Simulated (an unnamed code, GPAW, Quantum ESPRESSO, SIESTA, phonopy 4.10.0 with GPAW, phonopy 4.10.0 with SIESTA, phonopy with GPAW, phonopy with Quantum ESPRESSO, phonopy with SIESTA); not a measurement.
# CsI (Pm-3m): modes at Γ in several programs, part 2 of 2

Is this structure of CsI (Pm-3m) stable at the zone centre, and do the programs agree?

Quantum ESPRESSO 7.5; DFT LDA, plane waves, GBRV ultrasoft pseudopotentials (first level; the others are named where they enter).

So far, highest optical zone-centre mode (no LO-TO term) (cm⁻¹): step 5 (from forces to phonons, Quantum ESPRESSO LDA (own cell)) 68.9.

## (8) Force constants by phonopy, GPAW LDA (own cell)

Level of this step: DFT LDA, scalar-relativistic, plane waves, GPAW PAW setups (phonopy 4.10.0 with GPAW).

Contents of phonons.py:

```python
import numpy as np
import phonopy

ph = phonopy.load('phonopy_disp.yaml', produce_fc=False, is_nac=False)
f = np.load('forces.npy')
ph.forces = f - f.mean(axis=1, keepdims=True)
ph.produce_force_constants()
ph.symmetrize_force_constants()
ph.run_qpoints([[0, 0, 0]])
print('THz', np.round(ph.qpoints.frequencies[0], 3))
ph.set_irreps([0, 0, 0], degeneracy_tolerance=0.05)
ph.show_irreps()
```

Started as:

```sh
$ python phonons.py
```

The log of the run:

```text
THz [0.    0.    0.    2.049 2.049 2.049]

-------------------------------
  Irreducible representations
-------------------------------
q-point: [0. 0. 0.]
Point group: m-3m
Point group at q-point: m-3m

Original rotation matrices:

     1         2         3         4         5         6
 --------  --------  --------  --------  --------  --------
  1  0  0  -1  0  0   0 -1  0   0  1  0  -1  0  0   1  0  0
  0  1  0   0 -1  0   1  0  0  -1  0  0   0 -1  0   0  1  0
  0  0  1   0  0 -1   0  0  1   0  0 -1   0  0  1   0  0 -1

     7         8         9        10        11        12
 --------  --------  --------  --------  --------  --------
  0  1  0   0 -1  0   1  0  0  -1  0  0   0 -1  0   0  1  0
 -1  0  0   1  0  0   0 -1  0   0  1  0  -1  0  0   1  0  0
  0  0  1   0  0 -1   0  0 -1   0  0  1   0  0 -1   0  0  1

    13        14        15        16        17        18
 --------  --------  --------  --------  --------  --------
 -1  0  0   1  0  0   0  1  0   0 -1  0   0  0  1   0  0 -1
  0  1  0   0 -1  0   1  0  0  -1  0  0   1  0  0  -1  0  0
  0  0 -1   0  0  1   0  0 -1   0  0  1   0  1  0   0 -1  0

    19        20        21        22        23        24
 --------  --------  --------  --------  --------  --------
  0  0  1   0  0 -1   0  0  1   0  0 -1   0  0  1   0  0 -1
  0 -1  0   0  1  0  -1  0  0   1  0  0   0  1  0   0 -1  0
  1  0  0  -1  0  0   0 -1  0   0  1  0  -1  0  0   1  0  0

    25        26        27        28        29        30
 --------  --------  --------  --------  --------  --------
  0  0 -1   0  0  1   0  0 -1   0  0  1   0  0 -1   0  0  1
  1  0  0  -1  0  0   0 -1  0   0  1  0  -1  0  0   1  0  0
  0 -1  0   0  1  0  -1  0  0   1  0  0   0  1  0   0 -1  0

    31        32        33        34        35        36
 --------  --------  --------  --------  --------  --------
  0  0 -1   0  0  1   0  1  0   0 -1  0   1  0  0  -1  0  0
[...]
37        38        39        40        41        42
 --------  --------  --------  --------  --------  --------
[...]
43        44        45        46        47        48
 --------  --------  --------  --------  --------  --------
[...]
Transformation matrix:

 1.000  0.000  0.000
 0.000  1.000  0.000
 0.000  0.000  1.000

Rotation matrices after transformation matrix:

     E         i        C4        S4       C4^2       sgh
 --------  --------  --------  --------  --------  --------
[...]
C4        S4       C4^2       sgh       C2        sgd
 --------  --------  --------  --------  --------  --------
[...]
C4^2       sgh       C2        sgd       C3        S6
 --------  --------  --------  --------  --------  --------
[...]
C2        sgd       C3        S6        C4        S4
 --------  --------  --------  --------  --------  --------
[...]
C3        S6        C2        sgd       C3        S6
 --------  --------  --------  --------  --------  --------
[...]
C4        S4        C3        S6        C4        S4
 --------  --------  --------  --------  --------  --------
[...]
0  1  0   0 -1  0   0  0  1   0  0 -1   0  0  1   0  0 -1
  1  0  0  -1  0  0   1  0  0  -1  0  0   0 -1  0   0  1  0

    C3        S6        C2        sgd       C3        S6
 --------  --------  --------  --------  --------  --------
  0 -1  0   0  1  0  -1  0  0   1  0  0   0 -1  0   0  1  0
  0  0  1   0  0 -1   0  0  1   0  0 -1   0  0 -1   0  0  1
 -1  0  0   1  0  0   0  1  0   0 -1  0   1  0  0  -1  0  0

    C2        sgd       C3        S6        C4        S4
 --------  --------  --------  --------  --------  --------
 -1  0  0   1  0  0   0  1  0   0 -1  0   1  0  0  -1  0  0
  0  0 -1   0  0  1   0  0 -1   0  0  1   0  0 -1   0  0  1
  0 -1  0   0  1  0  -1  0  0   1  0  0   0  1  0   0 -1  0

Character table:

  1 (   0.000): T1u
    ( 3,   0.0) ( 3, 180.0) ( 1,   0.0) ( 1, 180.0) ( 1, 180.0) ( 1,   0.0)
    ( 1,   0.0) ( 1, 180.0) ( 1, 180.0) ( 1,   0.0) ( 1, 180.0) ( 1,   0.0)
    ( 1, 180.0) ( 1,   0.0) ( 1, 180.0) ( 1,   0.0) ( 0,   0.0) ( 0,   0.0)
    ( 1, 180.0) ( 1,   0.0) ( 0,   0.0) ( 0,   0.0) ( 1,   0.0) ( 1, 180.0)
    ( 0,   0.0) ( 0,   0.0) ( 1, 180.0) ( 1,   0.0) ( 0,   0.0) ( 0,   0.0)
    ( 1,   0.0) ( 1, 180.0) ( 0,   0.0) ( 0,   0.0) ( 1,   0.0) ( 1, 180.0)
    ( 0,   0.0) ( 0,   0.0) ( 1, 180.0) ( 1,   0.0) ( 0,   0.0) ( 0,   0.0)
    ( 1, 180.0) ( 1,   0.0) ( 0,   0.0) ( 0,   0.0) ( 1,   0.0) ( 1, 180.0)

  4 (   2.049): T1u
    ( 3,   0.0) ( 3, 180.0) ( 1,   0.0) ( 1, 180.0) ( 1, 180.0) ( 1,   0.0)
    ( 1,   0.0) ( 1, 180.0) ( 1, 180.0) ( 1,   0.0) ( 1, 180.0) ( 1,   0.0)
    ( 1, 180.0) ( 1,   0.0) ( 1, 180.0) ( 1,   0.0) ( 0,   0.0) ( 0,   0.0)
    ( 1, 180.0) ( 1,   0.0) ( 0,   0.0) ( 0,   0.0) ( 1,   0.0) ( 1, 180.0)
    ( 0,   0.0) ( 0,   0.0) ( 1, 180.0) ( 1,   0.0) ( 0,   0.0) ( 0,   0.0)
    ( 1,   0.0) ( 1, 180.0) ( 0,   0.0) ( 0,   0.0) ( 1,   0.0) ( 1, 180.0)
    ( 0,   0.0) ( 0,   0.0) ( 1, 180.0) ( 1,   0.0) ( 0,   0.0) ( 0,   0.0)
    ( 1, 180.0) ( 1,   0.0) ( 0,   0.0) ( 0,   0.0) ( 1,   0.0) ( 1, 180.0)
```

Worked out from the results:

```
highest optical zone-centre mode (no LO-TO term) : 68.34 cm⁻¹
lowest optical zone-centre mode                  : 68.34 cm⁻¹
```

No LO-TO term; unit eigenvectors of the mass-weighted matrix. The modes at Γ (shares of kinetic energy by element, %):

```csv
mode,frequency (cm⁻¹),symmetry,Cs %,I %
1,0.0,T1u,51,49
2,0.0,T1u,51,49
3,0.0,T1u,51,49
4,68.3,T1u,49,51
5,68.3,T1u,49,51
6,68.3,T1u,49,51
```

The highest optical mode goes from 68.9 cm⁻¹ in the first level to 68.3 cm⁻¹, in a cell 0.8 % larger.

## (9) Side by side: Quantum ESPRESSO LDA GBRV ultrasoft 40 (own cell) and GPAW LDA 600 (own cell)

Modes are matched by rank at each shared wavevector, so modes of unlike symmetry can be paired where their order differs.

Numbers from this step:

| Item | Value |
| --- | --- |
| root-mean-square difference | 0.53 cm⁻¹ |
| largest difference | 0.53 cm⁻¹ |

Mode numbers are those of the first run; the acoustic modes at Γ are left out. Frequencies side by side, by row:

```csv
q (reciprocal lattice),mode,Quantum ESPRESSO LDA GBRV ultrasoft 40 (own cell) (cm⁻¹),GPAW LDA 600 (own cell) (cm⁻¹)
0 0 0,4,68.87,68.34
0 0 0,5,68.87,68.34
0 0 0,6,68.87,68.34
```

The largest difference on the solved modes is 0.53 cm⁻¹, 0.77 % of the first level's highest frequency.

## (10) Relaxing the cell, SIESTA LDA DZP

A level has its own equilibrium cell, which is sought here; levels that aren't relaxed below take the first one's cell. Strictly confined atomic orbitals (DZP) keep the basis small; forces then carry an error of the basis and a ripple from the real-space grid.

This step: DFT LDA, numerical atomic orbitals (DZP), PseudoDojo norm-conserving pseudopotentials converted to PSML (SIESTA 5.4.2).

Contents of relax.py:

```python
import os
import numpy as np
from ase.io import read, write
from ase.units import Rydberg
from ase.calculators.siesta import Siesta
from ase.calculators.siesta.parameters import Species
from ase.constraints import FixSymmetry
from ase.optimize import BFGS
from ase.filters import FrechetCellFilter

def calculator(label):
    return Siesta(label='siesta', directory=label, command='mpirun -n 4 siesta < PREFIX.fdf > PREFIX.out', xc='PW92', basis_set='DZP',
                  energy_shift=0.005 * Rydberg, mesh_cutoff=800 * Rydberg, spin='non-polarized', pseudo_path=os.path.abspath('pseudo'), symlink_pseudos=True,
                  species=[Species(symbol=e, basis_set='DZP', pseudopotential=e + '.psml') for e in ['Cs', 'I']],
                  fdf_arguments={'kgrid.MonkhorstPack': ['6 0 0 0.0', '0 6 0 0.0', '0 0 6 0.0'], 'SCF.DM.Tolerance': 1e-6, 'MaxSCFIterations': 200, 'SCF.MustConverge': True,
                                 'ElectronicTemperature': '0.01 eV', 'SCF.Mixer.Weight': 0.2, 'SCF.Mixer.History': 8, 'Diag.ParallelOverK': True,
                                 'Grid.CellSampling': ['0.5 0.5 0.0', '0.5 0.0 0.5', '0.0 0.5 0.5']})

atoms = read('POSCAR')
atoms.set_constraint(FixSymmetry(atoms, symprec=1e-3))
atoms.calc = calculator('relax')
opt = BFGS(FrechetCellFilter(atoms), trajectory='relax.traj')
if not opt.run(fmax=0.002, steps=80):
    raise RuntimeError('relaxation not converged')
print('cell', atoms.cell.cellpar().round(4), 'volume per atom', round(atoms.get_volume() / len(atoms), 4))
```

Contents of POSCAR:

```
Cs I 
 1.0000000000000000
     4.3958684999999988    0.0000000000000000    0.0000000000000000
     0.0000000000000000    4.3958684999999988    0.0000000000000000
     0.0000000000000000    0.0000000000000000    4.3958684999999988
 Cs  I  
   1   1
Direct
  0.0000000000000000  0.0000000000000000  0.0000000000000000
  0.5000000000000000  0.5000000000000000  0.5000000000000000
```

Started as:

```sh
$ python relax.py
```

The log of the run:

```text
[clock times left out]
Step          Energy          fmax
BFGS:    0     -994.176940        0.054333
BFGS:    1     -994.177057        0.049165
BFGS:    2     -994.177566        0.000205
cell [ 4.4138  4.4138  4.4138 90.     90.     90.    ] volume per atom 42.9952
```

Relaxation path:

```csv
step,energy less that of the first step (eV),volume (Å³)
1,0.0000,84.94
2,-0.0001,85.04
3,-0.0006,85.99
```

```csv
"conventional cell, symmetrised",before,after,change
a (Å),4.396,4.414,+0.4 %
b (Å),4.396,4.414,+0.4 %
c (Å),4.396,4.414,+0.4 %
volume (Å³/atom),42.47,43.00,+1.2 %
```

Final coordinates:

```cif
data_structure
_symmetry_space_group_name_H-M 'P 1'
_symmetry_Int_Tables_number 1
_cell_length_a 4.4138
_cell_length_b 4.4138
_cell_length_c 4.4138
_cell_angle_alpha 90.000
_cell_angle_beta 90.000
_cell_angle_gamma 90.000
_cell_volume 85.99
loop_
_atom_site_label
_atom_site_type_symbol
_atom_site_fract_x
_atom_site_fract_y
_atom_site_fract_z
_atom_site_occupancy
Cs1 Cs 0.00000 0.00000 0.00000 1
I2 I 0.50000 0.50000 0.50000 1
```

Worked out from the results:

* volume per atom: 43.00 Å³

Its volume is 1.2 % above that of the first level.

## (11) Displaced cells, SIESTA LDA DZP (own cell)

Contents of forces.py:

```python
import os
import numpy as np
from ase.io import read, write
from ase.units import Rydberg
from ase.calculators.siesta import Siesta
from ase.calculators.siesta.parameters import Species
from glob import glob

def calculator(label):
    return Siesta(label='siesta', directory=label, command='mpirun -n 4 siesta < PREFIX.fdf > PREFIX.out', xc='PW92', basis_set='DZP',
                  energy_shift=0.005 * Rydberg, mesh_cutoff=800 * Rydberg, spin='non-polarized', pseudo_path=os.path.abspath('pseudo'), symlink_pseudos=True,
                  species=[Species(symbol=e, basis_set='DZP', pseudopotential=e + '.psml') for e in ['Cs', 'I']],
                  fdf_arguments={'kgrid.MonkhorstPack': ['6 0 0 0.0', '0 6 0 0.0', '0 0 6 0.0'], 'SCF.DM.Tolerance': 1e-6, 'MaxSCFIterations': 200, 'SCF.MustConverge': True,
                                 'ElectronicTemperature': '0.01 eV', 'SCF.Mixer.Weight': 0.2, 'SCF.Mixer.History': 8, 'Diag.ParallelOverK': True,
                                 'Grid.CellSampling': ['0.5 0.5 0.0', '0.5 0.0 0.5', '0.0 0.5 0.5']})

forces = []
for name in sorted(glob('POSCAR-*')):
    atoms = read(name, format='vasp')
    atoms.calc = calculator(name.replace('POSCAR', 'disp'))
    forces.append(atoms.get_forces())
    print(name, 'energy', round(atoms.get_potential_energy(), 6), 'eV  largest force', round(float(abs(forces[-1]).max()), 5), 'eV/A', flush=True)
np.save('forces.npy', np.array(forces))
```

Contents of POSCAR:

```
Cs I 
 1.0000000000000000
     4.4138401999999974    0.0000000000000000    0.0000000000000000
     0.0000000000000000    4.4138401999999974    0.0000000000000000
     0.0000000000000000    0.0000000000000000    4.4138401999999974
 Cs  I  
   1   1
Direct
  0.0000000000000000  0.0000000000000000  0.0000000000000000
  0.5000000000000000  0.5000000000000000  0.5000000000000000
```

Contents of displace.py:

```python
import phonopy
from phonopy.interface.calculator import read_crystal_structure, write_supercells_with_displacements

cell, info = read_crystal_structure('POSCAR', interface_mode='vasp')
ph = phonopy.Phonopy(cell, supercell_matrix=[1, 1, 1], primitive_matrix='P')
ph.generate_displacements(distance=0.02)
write_supercells_with_displacements('vasp', ph.supercell, ph.supercells_with_displacements)
ph.save('phonopy_disp.yaml')
print(len(ph.supercells_with_displacements), 'displaced supercells of', len(ph.supercell), 'atoms')
```

Started as:

```sh
$ python displace.py
$ python forces.py
```

The log of the run:

```text
POSCAR-001 energy -994.177286 eV  largest force 0.0281 eV/A
POSCAR-002 energy -994.177288 eV  largest force 0.02809 eV/A
```

Numbers from this step:

```yaml
net_force_left_over_by_displaced_cell: 3.00e-5, 9.00e-5 eV/Å
```

The largest force component is 0.028 eV/Å.

## (12) Force constants by phonopy, SIESTA LDA DZP (own cell)

phonons.py is that of step 8.

Started as:

```sh
$ python phonons.py
```

The log of the run:

```text
THz [0.    0.    0.    2.298 2.298 2.298]

-------------------------------
  Irreducible representations
-------------------------------
q-point: [0. 0. 0.]
Point group: m-3m
Point group at q-point: m-3m

Original rotation matrices:

     1         2         3         4         5         6
 --------  --------  --------  --------  --------  --------
  1  0  0  -1  0  0   0 -1  0   0  1  0  -1  0  0   1  0  0
  0  1  0   0 -1  0   1  0  0  -1  0  0   0 -1  0   0  1  0
  0  0  1   0  0 -1   0  0  1   0  0 -1   0  0  1   0  0 -1

     7         8         9        10        11        12
 --------  --------  --------  --------  --------  --------
[...]
13        14        15        16        17        18
 --------  --------  --------  --------  --------  --------
[...]
37        38        39        40        41        42
[...]
43        44        45        46        47        48
[...]
Transformation matrix:

 1.000  0.000  0.000
 0.000  1.000  0.000
 0.000  0.000  1.000

Rotation matrices after transformation matrix:

[...]
C4        S4       C4^2       sgh       C2        sgd
[...]
C4^2       sgh       C2        sgd       C3        S6
[...]
C2        sgd       C3        S6        C4        S4
[...]
C3        S6        C2        sgd       C3        S6
[...]
C4        S4        C3        S6        C4        S4
[...]
C3        S6        C2        sgd       C3        S6
 --------  --------  --------  --------  --------  --------
[...]
C2        sgd       C3        S6        C4        S4
 --------  --------  --------  --------  --------  --------
[...]
0  0 -1   0  0  1   0  0 -1   0  0  1   0  0 -1   0  0  1
  0 -1  0   0  1  0  -1  0  0   1  0  0   0  1  0   0 -1  0

Character table:

  1 (  -0.000): T1u
    ( 3,   0.0) ( 3, 180.0) ( 1,   0.0) ( 1, 180.0) ( 1, 180.0) ( 1,   0.0)
    ( 1,   0.0) ( 1, 180.0) ( 1, 180.0) ( 1,   0.0) ( 1, 180.0) ( 1,   0.0)
    ( 1, 180.0) ( 1,   0.0) ( 1, 180.0) ( 1,   0.0) ( 0,   0.0) ( 0,   0.0)
[...]
4 (   2.298): T1u
[...]
( 0,   0.0) ( 0,   0.0) ( 1, 180.0) ( 1,   0.0) ( 0,   0.0) ( 0,   0.0)
    ( 1, 180.0) ( 1,   0.0) ( 0,   0.0) ( 0,   0.0) ( 1,   0.0) ( 1, 180.0)
```

Worked out from the results:

```yaml
highest_optical_zone_centre_mode_no_lo_to_term: 76.67 cm⁻¹
lowest_optical_zone_centre_mode: 76.67 cm⁻¹
```

No LO-TO term; unit eigenvectors of the mass-weighted matrix. The modes at Γ (shares of kinetic energy by element, %):

```csv
mode,frequency (cm⁻¹),symmetry,Cs %,I %
1,0.0,T1u,51,49
2,0.0,T1u,51,49
3,0.0,T1u,51,49
4,76.7,T1u,49,51
5,76.7,T1u,49,51
6,76.7,T1u,49,51
```

The highest optical mode goes from 69 cm⁻¹ in the first level to 77 cm⁻¹, in a cell 1.2 % larger, far more than the cell should explain.

## (13) Side by side: Quantum ESPRESSO LDA GBRV ultrasoft 40 (own cell) and SIESTA LDA DZP (own cell)

Numbers from this step:

```yaml
root_mean_square_difference: 7.8 cm⁻¹
largest_difference: 7.8 cm⁻¹
```

Optical modes, paired by symmetry label. Frequencies side by side, by row:

```csv
q (reciprocal lattice),mode,Quantum ESPRESSO LDA GBRV ultrasoft 40 (own cell) (cm⁻¹),SIESTA LDA DZP (own cell) (cm⁻¹)
0 0 0,4,68.87,76.67
0 0 0,5,68.87,76.67
0 0 0,6,68.87,76.67
```

The largest difference on the solved modes is 7.8 cm⁻¹, 11 % of the first level's highest frequency, on a mode that goes from 69 to 77 cm⁻¹. With one functional a miss of this size is no scatter between programs: it points to the atomic-orbital basis or the pseudopotentials of the second run.

## (14) The ladder

Results are set side by side.

Optical modes at the zone centre, no LO-TO term. Levels:

```csv
level,volume (Å³/atom),highest (cm⁻¹),median (cm⁻¹),lowest optical (cm⁻¹),imaginary modes
Quantum ESPRESSO LDA GBRV ultrasoft 40 (own cell),42.47,68.9,68.9,68.9,0
GPAW LDA 600 (own cell),42.79,68.3,68.3,68.3,0
SIESTA LDA DZP (own cell),42.99,76.7,76.7,76.7,0
```

The highest mode spans 68.3 to 76.7 cm⁻¹ over the rows.

## (15) What came out

```yaml
space_group_after_relaxation: Pm-3m
highest_and_lowest_optical_mode_quantum_espresso_lda_gbrv_ultrasoft_40_own_cell: 69 and 69 cm⁻¹
highest_and_lowest_optical_mode_gpaw_lda_600_own_cell: 68 and 68 cm⁻¹
highest_and_lowest_optical_mode_siesta_lda_dzp_own_cell: 77 and 77 cm⁻¹
highest_optical_zone_centre_mode_no_lo_to_term_first_level: 68.9 cm⁻¹
```

What this shows: With Quantum ESPRESSO LDA the optical modes of CsI at the zone centre lie at 69 cm⁻¹, so it is stable at Γ. Without the LO-TO term the highest polar mode is the transverse one. Each in its own relaxed cell, GPAW LDA 600 misses Quantum ESPRESSO LDA GBRV ultrasoft 40 by 0.77 %, and SIESTA LDA DZP, the farthest, misses it by 11 % of its highest frequency (root mean square). GPAW LDA 600 (own cell) and SIESTA LDA DZP (own cell) stand 12 % apart by the same measure. Where modes are paired by rank, a crossing of modes can hide larger changes than these shares show. No row of the table has an imaginary mode at the zone centre; other wavevectors were not solved. No LO-TO term was added to the displaced-cell results, so polar modes near Γ lack their splitting. These are harmonic frequencies at zero temperature: anharmonic shifts and linewidths and thermal expansion are left out. Spin-orbit coupling is left out, which can matter for the heavy elements here. The unnamed code's run uses PAW files made for PBE under another functional.

[Host names and launcher messages were left out of these logs when they were recorded.]

[Logs are printed without paths, hosts, clocks, repeated set-up lines and the standing remarks that a program may print on its own settings, such as how far it seeks lower states.]

[Hosts, paths, dates, database ids (printed as entryN), source tags and the programs' standing remarks are cut or masked in the printed files.]
